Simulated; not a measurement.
# NiH2O2 (model structure) sheet: optical absorption, part 2 of 2

Aim: how much light one layer of NiH2O2 (model structure) absorbs, and at which energies. The cell was made here by substitution or stacking, whether or not such a phase is known.

DFT, PBE, plane-wave PAW, default files, scalar-relativistic, independent-particle optical response without local fields.

So far: Starting point; Relaxation.

### 3. Ground state and bands

The self-consistent density comes first; it also tells whether there is a gap, which decides the occupations and the need for a Drude term.

This step: DFT, PBE, plane-wave PAW, default files, scalar-relativistic, ground state.

The cell differs from the one that the last finished run ended in (c 31.379 → 18.930 Å).

input.yaml reads:

```yaml
crystal:
  lattice:
    - [3.1582978402, -0.0059918063, 0.0]
    - [1.5844349408, 2.732114029, 0.0]
    - [0.0, 0.0, 18.93]
  atoms:
    - { symbol: Ni, position: [0.2963389558, 0.3618152562, 0.5], spin: 1.0 }
    - { symbol: O, position: [-0.0369868534, 0.0284843333, 0.5526135034] }
    - { symbol: O, position: [0.6296698787, 0.6951410654, 0.4473864966] }
    - { symbol: H, position: [0.9629979369, 0.0284786, 0.6037551761] }
    - { symbol: H, position: [0.629675612, 0.6951562751, 0.3962448239] }
magnetization:
  spin_polarized: true
kpoints:
  mp_grid: { grid: [10, 10, 1] }
  band_path:
    path:
      - [0.0, 0.0, 0.0]
      - [0.3333265, -0.3333265, 0.0]
      - [0.6666735, 0.3333265, 0.0]
      - [0.5, 0.5, 0.0]
      - [0.0, 0.0, 0.0]
    npoints: 15
scf:
  occupations: { method: fermi_dirac, width: 0.05 }
  n_extra_bands: 10
hamiltonian:
  xc: pbe
  pseudopotentials: { kind: paw }
output:
  forces: true
  stress: true
  populations: true
  write_bands: true
  write_density: true
  write_potential: true
  elf: true
  volumetric_format: npy
```

The run is started by

```bash
dft run input.yaml --threads 4 --pin off --max-ram 8192MiB --backend cpu --events-out ev --progress --plain --runs-dir out
```

Numbers of over 12 decimals in the logs are rounded to 6 here.

The log of the run:

```text
Warning: the atoms were moved onto the symmetric positions of the space group found under crystal.symmetry.tolerance 1.0e-5 (fractional; no operation is sought that the atoms, as they stand in a round, miss by more than twice it, and no atom is moved by as much as it), and the run uses the moved positions. Before a round's move an operation carried an atom to 1.52e-5 Å from where it should land, the largest such dist [...]
Warning: 8 symmetry operations that the atoms keep within the bar at which the run's group was sought (crystal.symmetry.tolerance 1.0e-5, or twice it) were not taken beside the 4 unitary ones that the detection took (of a slab, those that keep its plane). If the more symmetric cell is meant, write the vectors of crystal.lattice to more decimals, or, with the positions in fractional coordinates, give it by lengths and [...]
[...]
Crystal: 5 atoms, lattice volume = 163.523 Å³
Basis set: ecut = 420 eV, 3147 PW (Γ), exchange–correlation on 48×48×256 points (8 copies of the dense FFT grid, shifted against one another)
Bands: 26, of which v1, the nominal top of the filled ones, is band 16 counted from 1 (15 counted from 0)
Symmetry: 4 space group operations
[...]
k-points: 31 of 100
[...]
Starting moments: Σ|m| = 1 μB on 1 of 5 sites
[...]
SCF iter   1: F=—  HF=-7007.759304 eV  |F-HF|=—  |Δ(HF+E_count)|=         —  Δρ=5.82e-2 (↑5.74e-2 ↓5.82e-2)  dr2=1.03e1  dr2_m=2.52e0  M=2.000 μB ∫|m|=2.020 μB  β_m=0.30  ethr=3.10e-3  ⟨swp⟩=6.6  Hψ=8326  notcnv=0  defer=14
[...]
SCF iter  11: F=-7005.448703 eV  HF=-7005.448703 eV  |F-HF|=7.39e-9  |Δ(HF+E_count)|=   1.01e-8  Δρ=1.70e-6 (↑1.70e-6 ↓1.58e-6)  dr2=8.60e-9  dr2_m=3.97e-10  M=2.000 μB ∫|m|=2.046 μB  ethr=1.36e-10  ⟨swp⟩=13.5  Hψ=12407  notcnv=0
SCF 1 converged in 11 iterations: F = -7005.448703 eV  dr2 = 8.60e-9
[...]
WARN: The output density's exchange-correlation potential varies sharply where the density is thin. Do not read a vacuum level from v_tot or v_xc, or from such a field of the output density. On a cell that repeats whose density bears no net charge and no dipole along the vacuum's axis use v_es (v_loc + v_h of the components); under efield.dipole_correction with no amplitude use v_es + v_field, which holds any externa [...]
NSCF: frozen V_eff on 61 k-points
SCF converged after 11 iterations
Magnetization: 2.0000 μB (17.0000 up, 15.0000 down)
Absolute magnetization: 2.0443 μB (∫|ρ↑−ρ↓|, with the PAW one-centre terms)
[...]
Per-site moments (μB) at R_I (Å): [(1.597211, 0.857051), (0.071587, 0.399346), (0.071587, 0.399346), (0.00140046, 0.399346), (0.00140046, 0.399346)]
Free energy (F): -7005.448703 eV
[...]
Internal energy: -7005.448703 eV  (E = F + TS)
E sigma→0 (E₀):  -7005.448703 eV
Entropy (-TS):   -0.000001 eV (-0.000 meV/atom)
Fermi energy:    0.381384 eV
[...]
--- Forces (eV/Å), atoms counted from 1 ---
  atom   1  Ni     0.00000000    -0.00000000     0.00000000
  atom   2  O     -0.00007072    -0.00004065     0.00021362
  atom   3  O      0.00007072     0.00004065    -0.00021362
  atom   4  H      0.00002162     0.00001243    -0.00089085
  atom   5  H     -0.00002162    -0.00001243     0.00089085
  max |Σ_I F_I| component: 0.00e0 eV/Å
--- Stress (GPa, compression-positive) ---
        0.001694      -0.000323      -0.000055
       -0.000323       0.002070      -0.000032
       -0.000056      -0.000032      -0.001897
  P = ⅓ Tr σ = 0.0006 GPa (0.006 kbar)
--- Band table (eV; the first three rows and the last of 62) ---
  k-point 0 ↑: bands = [... 12 lower, -2.0473, -2.0472, -1.7415, -0.1969, -0.1969, 0.8979, 1.3759, 2.4175, ... 6 higher]
  k-point 1 ↑: bands = [... 12 lower, -1.9607, -1.8484, -1.6887, -0.4393, -0.2595, 1.1707, 1.5881, 2.6332, ... 6 higher]
  k-point 2 ↑: bands = [... 12 lower, -1.9646, -1.5979, -1.5942, -0.9208, -0.3840, 1.8589, 2.1519, 3.2601, ... 6 higher]
  k-point 30 ↓: bands = [... 12 lower, -1.0925, -0.6374, -0.6049, 1.2754, 1.8601, 5.1348, 5.5382, 6.2916, ... 6 higher]
--- Löwdin populations: 5 sites ---
  site symbol       q [e]    m [muB]
     0     Ni     16.8580     1.5630
     1      O      6.8404     0.2121
     2      O      6.8404     0.2121
     3      H      0.6218     0.0054
     4      H      0.6218     0.0054
  spilling = 0.006801 (of n_electrons = 32.000000)
```

The job ended after 2.5 s (4 threads of AMD EPYC 9R45, shared host; peak memory 0.67 GiB).

Numbers from this step:

| Quantity | Value |
| --- | --- |
| free energy | -7005.4487 eV |
| Fermi energy | 0.3814 eV |
| gap by band count | 1.095 eV |
| magnetization | 2.000 μB |
| absolute magnetization | 2.044 μB |
| site moments | 1.597, 0.07159, 0.07159, 0.001400, 0.001400 μB |
| electrons | 32 |
| symmetry operations | 4 |
| gap on the path | 1.095 eV |

There is a gap, 1.09 eV on the path, so no carriers' term is needed.

Both spins together. The electronic bands at the labelled points (eV, zero at the Fermi level; v1 is the highest filled band, c1 the lowest empty one):

| point | v4 | v3 | v2 | v1 | c1 | c2 | c3 | c4 |
| --- | --- | --- | --- | --- | --- | --- | --- | --- |
| Γ | -1.25 | -1.20 | -0.58 | -0.58 | 0.52 | 0.61 | 0.99 | 1.08 |
| 0.47 of the way | -1.28 | -1.05 | -1.02 | -0.98 | 0.90 | 1.21 | 2.15 | 2.32 |
| X | -1.40 | -1.27 | -0.99 | -0.99 | 1.05 | 1.05 | 5.94 | 5.94 |
| 0.47 of the way | -1.47 | -1.02 | -0.99 | -0.74 | 0.90 | 1.47 | 4.67 | 4.76 |
| A1 | -1.40 | -1.27 | -0.99 | -0.99 | 1.05 | 1.05 | 5.94 | 5.94 |
| 0.53 of the way | -1.35 | -1.02 | -1.01 | -0.98 | 0.96 | 1.26 | 5.07 | 5.18 |
| Y | -1.47 | -1.02 | -0.99 | -0.73 | 0.89 | 1.48 | 4.66 | 4.75 |
| 0.47 of the way | -1.35 | -1.00 | -0.99 | -0.81 | 0.76 | 1.45 | 2.10 | 2.20 |
| Γ | -1.25 | -1.20 | -0.58 | -0.58 | 0.52 | 0.61 | 0.99 | 1.08 |

Spin density in the ca plane at fractional y = 0.028, with atoms of O and H within 0.2 Å of it.

Values in units of 1e-2 e/Å³, 5 rows by 16 columns, each cell a mean:
```
 0.0  0.0  0.0  0.0  0.0  0.0  0.1  0.0  8.0  3.8  0.1  0.0  0.0  0.0  0.0  0.0
 0.0  0.0  0.0  0.0  0.0  0.0  0.2  0.2  0.5  0.7  0.1  0.0  0.0  0.0  0.0  0.0
 0.0  0.0  0.0  0.0  0.0  0.0  0.3  1.7  0.5  0.1  0.0  0.0  0.0  0.0  0.0  0.0
 0.0  0.0  0.0  0.0  0.0  0.0  0.2  0.4  0.6  0.6  0.1  0.0  0.0  0.0  0.0  0.0
 0.0  0.0  0.0  0.0  0.0  0.0  0.1 -0.1  7.4  3.7  0.1  0.0  0.0  0.0  0.0  0.0
```
Atoms in or near the plane, at fractional coordinates: O at (0.55, 0.96), H at (0.60, 0.96).

ELF in the ca plane at fractional y = 0.028, with atoms of O and H within 0.2 Å of it. It is the smooth field of the valence electrons, not physical close to the nuclei.

Ten even steps from '0' (0.00) to '9' (0.96), each cell a mean:
```
00000000000000000000004757997300000000000000
00000000000000000001002787774100000000000000
00000000000000000123211254210000000000000000
00000000000000001235411110000000000000000000
00000000000000001235411110000000000000000000
00000000000000000123211244210000000000000000
00000000000000000001002787664100000000000000
00000000000000000000004757997300000000000000
```
Atoms in or near the plane, at fractional coordinates: O at (0.55, 0.96), H at (0.60, 0.96).

### 4. Spectrum

The spectrum is a sum over vertical transitions between filled and empty bands at the fixed density, so many empty bands are needed.

This step: DFT, PBE, plane-wave PAW, default files, scalar-relativistic, independent-particle optical response without local fields.

input.yaml, the sections that differ from step 3:

```yaml
kpoints:
  mp_grid: { grid: [10, 10, 1] }
scf:
  occupations: { method: gaussian, width: 0.02 }
output:
  optics:
    e_range: [0, 20]
    de: 0.05
    sigma: 0.1
    nscf_kmesh: { grid: [15, 15, 1] }
    bands: { spectra_wanted_up_to: 20 }
# crystal, magnetization, hamiltonian: as in step 3
```

The log of the run:

```text
[...]
Crystal: 5 atoms, lattice volume = 163.523 Å³
Basis set: ecut = 420 eV, 3147 PW (Γ)
Bands: 22, of which v1, the nominal top of the filled ones, is band 16 counted from 1 (15 counted from 0)
Symmetry: 4 space group operations
[...]
k-points: 31 of 100
[...]
Starting moments: Σ|m| = 1 μB on 1 of 5 sites
[...]
SCF iter   1: F=—  HF=-7007.741115 eV  |F-HF|=—  |Δ(HF+E_count)|=         —  Δρ=5.78e-2 (↑5.76e-2 ↓5.78e-2)  dr2=1.04e1  dr2_m=2.51e0  M=2.000 μB ∫|m|=2.019 μB  β_m=0.30  ethr=3.10e-3  ⟨swp⟩=7.5  Hψ=7590  notcnv=0
[...]
SCF iter  15: F=-7005.448719 eV  HF=-7005.448719 eV  |F-HF|=4.55e-12  |Δ(HF+E_count)|=  1.09e-11  Δρ=4.11e-9 (↑4.11e-9 ↓3.48e-9)  dr2=4.60e-14  dr2_m=4.21e-15  M=2.000 μB ∫|m|=2.046 μB  ethr=1.00e-12  ⟨swp⟩=8.8  Hψ=6304  notcnv=0
SCF 1 converged in 15 iterations: F = -7005.448719 eV  dr2 = 4.60e-14
[...]
output.optics: what the bands over the 76 summed would add to eps1, eps2 and the energy-loss function is held between a lower and an upper bound (7 Lanczos steps). eps1, eps2 and their loss function (loss_summed_bands) are given on every row as the summed bands alone make them. Along an axis, on a row where the two bounds hold the loss function to about 1 % of the greater of itself and 0.5 % of |1/eps|, its cell (loss_completed) is given, with the completed eps1 and eps2 that it is formed of (a cell that is left empty reads nan in the table and null in the record). The two bounds hold it so along every axis on all 401 rows up to 20.000 eV. [rest of the remark cut]
SCF converged after 15 iterations
Magnetization: 2.0000 μB (17.0000 up, 15.0000 down)
Absolute magnetization: 2.0443 μB (∫|ρ↑−ρ↓|, with the PAW one-centre terms)
[...]
Per-site moments (μB) at R_I (Å): [(1.597213, 0.857051), (0.071586, 0.399346), (0.071586, 0.399346), (0.00140002, 0.399346), (0.00140002, 0.399346)]
Free energy (F): -7005.448719 eV
[...]
Internal energy: -7005.448719 eV  (E = F + TS)
E sigma→0 (E₀):  -7005.448719 eV
Fermi energy:    0.351533 eV
[...]
--- Band table (eV; the first three rows and the last of 62) ---
  k-point 0 ↑: bands = [... 12 lower, -2.0472, -2.0471, -1.7415, -0.1968, -0.1968, 0.8997, 1.3791, 2.4125, ... 2 higher]
  k-point 1 ↑: bands = [... 12 lower, -1.9606, -1.8483, -1.6886, -0.4392, -0.2595, 1.1726, 1.5913, 2.6277, ... 2 higher]
  k-point 2 ↑: bands = [... 12 lower, -1.9645, -1.5978, -1.5941, -0.9207, -0.3840, 1.8611, 2.1549, 3.2539, ... 2 higher]
  k-point 30 ↓: bands = [... 12 lower, -1.0924, -0.6373, -0.6048, 1.2755, 1.8602, 5.1367, 5.5404, 6.2930, ... 2 higher]
```

Run time: 21 s. Hardware: 4 threads; peak memory 2 GiB.

This step gave:

| Property | Result |
| --- | --- |
| static polarisability along x | 1.343 Å |
| onset (0.5 % absorbance, or the direct gap if higher) | 1.688 eV |
| strongest absorbance peak | 12.61 eV |
| peak absorbance | 9.066 % |
| least direct gap on the mesh | 1.096 eV |
| bands summed | 76 |
| spectra valid up to | 26.24 eV |
| program's estimate of the k-sum error in Im epsilon | 0.07 % |
| electrons in the f-sum | 12.52 |

The absorbance of the free sheet, E ∥ x or y has structure finer than the step of the table below, so its rows give means over 1 eV, whole bins alone (the curve runs from 0 to 20 eV). Peaks (eV: height): 2.3: 1.89, 5.0: 7.63, 5.4: 7.83, 12.6: 9.06, 16.4: 8.21.

The absorbance of the free sheet, E ∥ x or y by photon energy; means over each step:

photon energy (eV), absorbance of the free sheet, E ∥ x or y (%) and a bar:
```
        1       0.02 
        2       1.11 ####
        3       0.51 ##
        4       1.65 ######
        5       5.50 ####################
        6       3.35 ############
        7       1.46 #####
        8       1.94 #######
        9       3.36 ############
       10       3.92 ##############
       11       4.29 ###############
       12       5.80 #####################
       13       8.32 ##############################
       14       6.97 #########################
       15       6.23 ######################
       16       7.90 ############################
       17       6.51 #######################
       18       4.84 #################
       19       4.38 ################
```

The Im polarisability per area, E ∥ x or y has structure finer than the step of the table below, so its rows give means over 1 eV, whole bins alone (the curve runs from 0 to 20 eV). Peaks (eV: height): 2.3: 1.31, 5.0: 2.57, 5.4: 2.48, 12.6: 1.25.

Table of Im polarisability per area, E ∥ x or y by photon energy; means over each step:

photon energy (eV), Im polarisability per area, E ∥ x or y (Å) and a bar:
```
        1       0.02 
        2       0.85 ##############
        3       0.27 ####
        4       0.65 ###########
        5       1.82 ##############################
        6       0.94 ###############
        7       0.33 #####
        8       0.39 ######
        9       0.61 ##########
       10       0.64 ##########
       11       0.64 ##########
       12       0.81 #############
       13       1.10 ##################
       14       0.84 ##############
       15       0.70 ###########
       16       0.84 ##############
       17       0.65 ##########
       18       0.44 #######
       19       0.38 ######
```

Re polarisability per area, E ∥ x or y against photon energy:

| photon energy (eV) | Re polarisability per area, E ∥ x or y (Å) |
| --- | --- |
| 0.0 | 1.34 |
| 0.5 | 1.37 |
| 1.0 | 1.48 |
| 1.5 | 1.84 |
| 2.0 | 1.34 |
| 2.5 | 0.483 |
| 3.0 | 1.11 |
| 3.5 | 1.43 |
| 4.0 | 1.56 |
| 4.5 | 1.60 |
| 5.0 | 1.50 |
| 5.5 | -0.252 |
| 6.0 | -0.457 |
| 6.5 | 0.0780 |
| 7.0 | 0.257 |
| 7.5 | 0.440 |
| 8.0 | 0.562 |
| 8.5 | 0.648 |
| 9.0 | 0.633 |
| 9.5 | 0.502 |
| 10.0 | 0.478 |
| 10.5 | 0.475 |
| 11.0 | 0.441 |
| 11.5 | 0.544 |
| 12.0 | 0.604 |
| 12.5 | 0.585 |
| 13.0 | 0.185 |
| 13.5 | -0.0348 |
| 14.0 | -0.0544 |
| 14.5 | -0.106 |
| 15.0 | 0.0468 |
| 15.5 | 0.0993 |
| 16.0 | -0.0560 |
| 16.5 | -0.241 |
| 17.0 | -0.378 |
| 17.5 | -0.281 |
| 18.0 | -0.249 |
| 18.5 | -0.220 |
| 19.0 | -0.0991 |
| 19.5 | -0.114 |
| 20.0 | -0.145 |

### 5. Results

| Quantity | Value |
| --- | --- |
| gap on the path | 1.09 eV |
| static polarisability along x | 1.34 Å |
| onset (0.5 % absorbance, or the direct gap if higher) | 1.69 eV |
| strongest absorbance peak | 12.6 eV |
| peak absorbance | 9.07 % |

In words: At this level (PBE, independent particles) the NiH2O2 sheet has a static in-plane polarisability of 1.34 Å and absorbs 1.8 % of green light at normal incidence. The absorbance passes 0.5 % only at 1.69 eV, 0.59 eV above the least direct gap: the lowest transitions are weak or forbidden for this polarisation, or few states take part. In the base run the highest peak of the absorbance is 9.1 % of normally incident light, at 12.61 eV (E ∥ x, up to 20 eV). Excitons and phonon-assisted transitions are missing, and so are local fields; PBE gaps are as a rule too small, which pulls the onset down and the polarisability up. In the base run ε includes the program's bounded estimate of what the bands above those summed add. The magnetic state comes from one start and need not be the lowest. In the base run the cell is 18.9 Å high, and the in-plane polarisability is (ε − 1) times that height over 4π; a run in another cell uses its own height.

[Logs are printed without paths, hosts, clocks, repeated set-up lines and the standing remarks that a program may print on its own settings, such as how far it seeks lower states.]

[Hosts, paths, dates, database ids (printed as entryN), source tags and the programs' standing remarks are cut or masked in the printed files.]
